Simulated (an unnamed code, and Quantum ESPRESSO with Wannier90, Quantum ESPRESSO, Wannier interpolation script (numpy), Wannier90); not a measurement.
# YHg in the unnamed code and in Quantum ESPRESSO with Wannier90

The same cell of YHg goes through two programs. Which numbers are robust?

Method: PBE, plane waves, spinors with spin–orbit coupling; Wannier interpolation, in the unnamed code, and Quantum ESPRESSO with Wannier90.

This is a report of a sequence of runs, with most program output left out.

### Step 1. The starting structure

Symmetry: Pm-3m, No. 221, cubic system. The conventional cell has a = 3.680 Å, b = 3.680 Å, c = 3.680 Å, α = 90.00°, β = 90.00°, γ = 90.00°. Y has 8 Hg at 3.19 Å nearest. Nearest to Hg lie 8 Y at 3.19 Å. Farther neighbours are not listed.

The cell is taken from the Crystallography Open Database. 

### Step 2. The state with spin–orbit coupling, the unnamed code

A spin Hall current needs spin–orbit coupling here, so the states are spinors from the start. The run fixes the density and the energy scale for the windows of the Wannier step. A path through the zone is solved too, as a test for the model.

input.yaml reads:

```yaml
crystal:
  lattice:
    - [3.68, 0.0, 0.0]
    - [0.0, 3.68, 0.0]
    - [0.0, 0.0, 3.68]
  atoms:
    - { symbol: "Y", position: [0.5, 0.5, 0.5] }
    - { symbol: Hg, position: [0.0, 0.0, 0.0] }
kpoints:
  mp_grid: { grid: [6, 6, 6] }
  band_path:
    path:
      - [0.0, 0.0, 0.0]
      - [0.0, 0.5, 0.0]
      - [0.5, 0.5, 0.0]
      - [0.0, 0.0, 0.0]
      - [0.5, 0.5, 0.5]
      - [0.0, 0.5, 0.0]
    npoints: 15
scf:
  occupations: { method: fermi_dirac, width: 0.05 }
  n_extra_bands: 23
  max_iter: 120
hamiltonian:
  xc: pbe
magnetization:
  noncollinear: true
  spin_orbit: true
output:
  write_bands: true
  eigenvalues: true
checkpoint:
  write: ck
```

Launch:

```
> dft run input.yaml --threads 2 --pin off --max-ram 6144MiB --backend cpu --events-out ev --progress --plain --runs-dir out
```

The job ended after 19 s (2 threads of Arm Neoverse V1, shared host; peak memory 0.49 GiB; 38 s of CPU time).

Numbers from this step:

```
Fermi energy : 13.97 eV
```

The run, held to time reversal, converged; its Fermi energy lies at 13.97 eV on this program's zero.

### Step 3. The Wannier set

The dense sums are done on a tight-binding model made from this coarse mesh. The frozen window covers the Fermi energy, where the model has to be best; the outer window reaches high to give the trial orbitals states to project on.

Trial orbitals: Y 5s, Y 5p, Y 4d, Hg 6s, Hg 6p and Hg 5d (36 spinor functions). The windows are counted from the Fermi energy of the run before: outer to 29.2 eV above it, frozen to 3.0 eV.

input.yaml, the sections that differ from step 2:

```yaml
kpoints:
  mp_grid: { grid: [6, 6, 6] }
checkpoint:
  read: ck
output:
  wannier:
    kmesh: [4, 4, 4]
    projections:
      - { species: "Y", l: s, shell: 5 }
      - { species: "Y", l: p, shell: 5 }
      - { species: "Y", l: d, shell: 4 }
      - { species: Hg, l: s, shell: 6 }
      - { species: Hg, l: p, shell: 6 }
      - { species: Hg, l: d, shell: 5 }
    seedname: w
    disentanglement: { window: [5.25, 43.13], frozen_window: [5.25, 16.97] }
# crystal, scf, hamiltonian, magnetization: as in step 2
```

Elapsed: 35 s, on 2 threads; peak memory 0.74 GiB; 67 s of CPU time.

The run warns that some states missed the solver's threshold; the test on the path below shows whether that reached the model.

The run wrote the overlaps, projections and energies for the next step.

### Step 4. Interpolation on dense meshes

The spin Berry curvature peaks sharply where spin–orbit coupling splits states near the Fermi energy, so the sum is repeated on finer meshes, and a temperature smooths the occupation step.

A script picks the subspace from the projections, lowers the spread by a short descent, and takes spin and orbital operators from the orthonormalised projections. Pairs of states closer than 0.02 eV are damped in the spin and orbital sums (the key broadening serves the optics alone). Meshes are rounded to multiples of the Wannier mesh, and the results are averaged over the point group, which imposes its zeros and equalities. The tops of the windows are set anew from the energies on the Wannier mesh. The key l_leaves_out drops the listed p shells from the orbital operator. 

berry.in reads:

```
seed = w
model = projections
fermi_energy = 13.97176
temperature = 100
threads = 2
electrons = 15
meshes = 20 20 20  44 44 44  68 68 68
reduce_mesh = true
outer_window = 5.25 41.90
frozen_window = 5.25 16.97
subspace_iterations = 15
spread_steps = 150
start = atomic
l_leaves_out = 2 5  # p shells of the metals
broadening = 0.05
bands_file = bands.tsv
path = 0 0 0  0 0.5 0  0.5 0.5 0  0 0 0  0.5 0.5 0.5  0 0.5 0
check_window = 1.5
```

Launch:

```
> python berry.py berry.in
```

It took 51 s on 2 threads; peak memory 0.33 GiB.

Counting electrons on the dense mesh moves the Fermi energy by -43 meV from the typed one; the mesh and smearing of the self-consistent run and the miss of the model all enter. All sums of the script use the moved value.

The model follows the run's bands within 1.5 eV of the Fermi energy to 25 meV r.m.s. and 83 meV at worst, inside the 50 and 400 meV that were set as limits.

On the meshes from coarse to fine the spin Hall component z:xy at 100 K reads 315, 328 and 324 (hbar/e) S/cm. The last step changes it by about 1 %, so at the Fermi energy the sum has settled for this model.

T = 100 K, mesh [68, 68, 68]. Spin Hall conductivity, z:xy = x:yz = y:zx against shift of the Fermi energy, zero at the neutral filling:

shift of the Fermi energy (eV), spin Hall conductivity, z:xy = x:yz = y:zx ((hbar/e) S/cm) and a bar from the least value:
```
    -1.50         -7 ##################
    -1.35        -50 #################
    -1.20       -100 ###############
    -1.05       -116 ###############
    -0.95       -112 ###############
    -0.80        -61 #################
    -0.65         16 ###################
    -0.50        109 ######################
    -0.35        250 ###########################
    -0.20        310 #############################
    -0.05        347 ##############################
     0.00        324 #############################
     0.05        241 ##########################
     0.20        -30 ##################
     0.35         39 ####################
     0.50        228 ##########################
     0.65         46 ####################
     0.80        -36 #################
     0.95       -186 #############
     1.05       -258 ##########
     1.20       -336 ########
     1.35       -568 
     1.50       -393 ######
```

### Step 5. The state with spin–orbit coupling, Quantum ESPRESSO

The second program starts from the same cell.

scf.in reads:

```
&control
  calculation = 'scf', prefix = 'w', outdir = './tmp', pseudo_dir = './pseudo'
/
&system
  ibrav = 0, nat = 2, ntyp = 2
  ecutwfc = 61
  occupations = 'smearing', smearing = 'fd', degauss = 0.003675
  nbnd = 55
  noncolin = .true., lspinorb = .true.
/
&electrons
  conv_thr = 1e-09, mixing_beta = 0.4, mixing_mode = 'plain', electron_maxstep = 100
/
CELL_PARAMETERS angstrom
 3.68000000 0.00000000 0.00000000
 0.00000000 3.68000000 0.00000000
 0.00000000 0.00000000 3.68000000
ATOMIC_SPECIES
 Y 1.0 Y.upf
 Hg 1.0 Hg.upf
ATOMIC_POSITIONS crystal
 Y 0.50000000 0.50000000 0.50000000
 Hg 0.00000000 0.00000000 0.00000000
K_POINTS automatic
 6 6 6 0 0 0
```

Launch:

```
> OMP_NUM_THREADS=1 mpirun -n 2 pw.x -nk 2 -in scf.in > scf.out
```

Numbers from this step:

| Item | Value |
| --- | --- |
| Fermi energy | 14.10 eV |

The run, held to time reversal, converged; its Fermi energy lies at 14.10 eV on this program's zero.

### Step 6. States on the Wannier mesh

This interface needs every point of a uniform mesh, without symmetry, and many empty states for the outer window.

nscf.in reads:

```
&control
  calculation = 'nscf', prefix = 'w', outdir = './tmp', pseudo_dir = './pseudo', verbosity = 'low'
/
&system
  ibrav = 0, nat = 2, ntyp = 2
  ecutwfc = 61
  occupations = 'smearing', smearing = 'fd', degauss = 0.003675
  nbnd = 90
  noncolin = .true., lspinorb = .true.
  nosym = .true., noinv = .true.
/
&electrons
  conv_thr = 1e-09, mixing_beta = 0.4, mixing_mode = 'plain', electron_maxstep = 100, diago_full_acc = .true.
/
CELL_PARAMETERS angstrom
 3.68000000 0.00000000 0.00000000
 0.00000000 3.68000000 0.00000000
 0.00000000 0.00000000 3.68000000
ATOMIC_SPECIES
 Y 1.0 Y.upf
 Hg 1.0 Hg.upf
ATOMIC_POSITIONS crystal
 Y 0.50000000 0.50000000 0.50000000
 Hg 0.00000000 0.00000000 0.00000000
K_POINTS crystal
64
 0.0000000000 0.0000000000 0.0000000000 0.01562500
 0.0000000000 0.0000000000 0.2500000000 0.01562500
 0.0000000000 0.0000000000 0.5000000000 0.01562500
 ... (the rest of the uniform mesh)
```

Launch:

```
> OMP_NUM_THREADS=1 mpirun -n 2 pw.x -nk 2 -in nscf.in > nscf.out
```

### Step 7. The interface to Wannier90

Overlaps between neighbouring points give spreads and the position operator; the spin matrices serve the spin current.

pw2wan.in reads:

```
&inputpp
  outdir = './tmp', prefix = 'w', seedname = 'w'
  write_mmn = .true., write_amn = .true., write_spn = .true., spn_formatted = .true.
/
```

Launch:

```
> OMP_NUM_THREADS=1 mpirun -n 2 pw2wannier90.x -in pw2wan.in > pw2wannier90.out
```

### Step 8. Wannier90

The subspace is chosen for smoothness across the zone with the frozen states kept; with no localisation steps the functions are the projections of the trial orbitals on that subspace.

w.win reads:

```
num_wann = 36
num_bands = 74
exclude_bands = 1-16
dis_win_max = 43.76
dis_froz_max = 17.1
dis_num_iter = 100
dis_conv_tol = 1e-7
dis_mix_ratio = 0.8
num_iter = 0
conv_tol = 1e-6
conv_window = 4
num_print_cycles = 50
guiding_centres = true
spinors = true
spn_formatted = true
write_u_matrices = true
begin projections
f=0.500000,0.500000,0.500000:s;p;d
f=0.000000,0.000000,0.000000:s;p;d
end projections
begin unit_cell_cart
ang
 3.68000000 0.00000000 0.00000000
 0.00000000 3.68000000 0.00000000
 0.00000000 0.00000000 3.68000000
end unit_cell_cart
begin atoms_frac
Y 0.50000000 0.50000000 0.50000000
Hg 0.00000000 0.00000000 0.00000000
end atoms_frac
mp_grid = 4 4 4
begin kpoints
 0.0000000000 0.0000000000 0.0000000000
 0.0000000000 0.0000000000 0.2500000000
 0.0000000000 0.0000000000 0.5000000000
 ... (the rest of the uniform mesh)
end kpoints
```

Launch:

```
> OMP_NUM_THREADS=1 mpirun -n 2 wannier90.x w > wannier90.out
```

Read from the output:

* gauge-invariant spread: 37.18 Å²
* diagonal spread: 9.30e-4 Å²
* off-diagonal spread: 26.50 Å²
* total spread: 63.68 Å²

Interpolated by postw90 (geninterp) along a path through the zone, the model misses the run's bands near the Fermi energy by 27 meV r.m.s. (98 meV at most).

### Step 9. Interpolation on dense meshes

The same sums are made on Wannier90's model.

A script takes Wannier90's subspace and gauge as they are, with no iterations of its own, and reads the exact spin matrices. Pairs of states closer than 0.02 eV are damped in the spin and orbital sums (the key broadening serves the optics alone). Meshes are rounded to multiples of the Wannier mesh, and the results are averaged over the point group, which imposes its zeros and equalities. 

berry.in reads:

```
seed = w
model = wannier90
reduce_mesh = true
fermi_energy = 14.10051
temperature = 100
threads = 2
electrons = 15
meshes = 20 20 20  44 44 44  68 68 68
outer_window = 5.33 43.76
frozen_window = 5.33 17.1
broadening = 0.05
```

Launch:

```
> python berry.py berry.in
```

Wall time 37 s (2 threads); peak memory 0.36 GiB.

Counting electrons on the dense mesh moves the Fermi energy by -23 meV from the typed one; the mesh and smearing of the self-consistent run and the miss of the model all enter. All sums of the script use the moved value.

The model follows the run's bands within 1.5 eV of the Fermi energy to 27 meV r.m.s. and 98 meV at worst, inside the 50 and 400 meV that were set as limits.

On the meshes from coarse to fine the spin Hall component z:xy at 100 K reads 217, 222 and 223 (hbar/e) S/cm. The last step changes it by under 1 %, so at the Fermi energy the sum has settled for this model.

### Step 10. The two chains compared

Potentials: PAW in the unnamed code, norm-conserving in Quantum ESPRESSO. Cutoffs 420 and 829.9 eV, self-consistent meshes 6×6×6 and 6×6×6, smearing 0.05 and 0.05 eV.

```
                                              quantity  unnamed  Quantum ESPRESSO
                spin Hall conductivity ((hbar/e) S/cm)      324               223
miss along the path near the Fermi energy, r.m.s. (eV)  0.02501             0.027
```

The runs together, line z:xy. Table of spin Hall conductivity, z:xy by shift of the Fermi energy, zero at the neutral filling; values in (hbar/e) S/cm:

```csv
shift of the Fermi energy (eV),unnamed code,Quantum ESPRESSO
-1.50,-6.6,-7.8
-1.40,-33.1,-33.9
-1.35,-49.5,-51.3
-1.25,-86.6,-91.7
-1.20,-99.6,-106
-1.10,-114,-120
-1.00,-116,-121
-0.95,-112,-116
-0.85,-83.1,-83.4
-0.75,-35.9,-37.7
-0.70,-12.7,-12.4
-0.60,42.9,42.6
-0.55,74.6,73.6
-0.45,151,153
-0.35,250,219
-0.30,272,229
-0.20,310,239
-0.10,343,238
-0.05,347,232
0.00,324,223
0.05,241,206
0.10,101,183
0.20,-29.6,120
0.30,25.6,17
0.35,38.8,28.1
0.45,97.4,74.7
0.55,208,199
0.60,96,84.4
0.70,17.4,5.8
0.75,-6.1,-19.8
0.85,-81.3,-109
0.95,-186,-204
1.00,-225,-235
1.10,-287,-282
1.20,-336,-305
1.25,-361,-297
1.35,-568,-350
1.40,-627,-480
1.50,-393,-380
```

### Step 11. A check by hand

The volume an atom is 24.92 Å³, and its cube root, d = 2.92 Å, serves as a length scale. One conductance quantum over that length gives (e²/h)/d = 3.874×10⁻⁵ S / 2.92×10⁻⁸ cm = 1327 S/cm. The computed 223 (ħ/e) × S/cm is 0.17 of that. For a sample with a resistivity of 50 μΩ cm (σ = 2×10⁴ S/cm, a value assumed for the example) the spin Hall angle, θ = (2e/ħ) σ_s/σ, would be 2 × 223/20000 = 2.2 %; authors who leave out the factor 2 quote half of that.

### Step 12. Summary of results

```json
{
 "spin Hall conductivity, the unnamed code": "324 (hbar/e) S/cm",
 "spin Hall conductivity, Quantum ESPRESSO": "223 (hbar/e) S/cm"
}
```

In words: The spin Hall conductivities, 324 and 223, differ by 31 % of the larger, more than the last mesh step of either sum. The cause can lie in the models or in the self-consistent states themselves; these runs don't tell which. Over the scan the two curves (z:xy) lie furthest apart at a shift of 1.35 eV (-568 against -350), which is 35 % of the larger curve's peak. Both models are summed by one script on like meshes, so this tests the states and the Wannier functions, not the sum. The spin operators differ too: projected for the unnamed code, exact for Quantum ESPRESSO. postw90, at 0 K, on coarse meshes and at the typed Fermi energy (+23 meV from the one used above), gives a spin Hall component z:xy of 193 on 12×12×12; sums at 0 K on such meshes scatter, so these are rough checks. Only the intrinsic part is computed; wherever there are carriers, scattering adds side-jump and skew parts of either sign.

[Logs and program files are shortened in this print: banners, set-up blocks, solver, clock and traceback lines can be left out without a mark of their own.]

[Logs are printed without paths, hosts, clocks, repeated set-up lines and the standing remarks that a program may print on its own settings, such as how far it seeks lower states.]

[Hosts, paths, dates, database ids (printed as entryN), source tags and the programs' standing remarks are cut or masked in the printed files.]

[Where a cell is said to come from a database of computed structures, the database is the Materials Project.]

[Lattice constants of own cells that a recipe calls measured were typed without a cited source.]

[This study's Quantum ESPRESSO runs used version 7.5.]
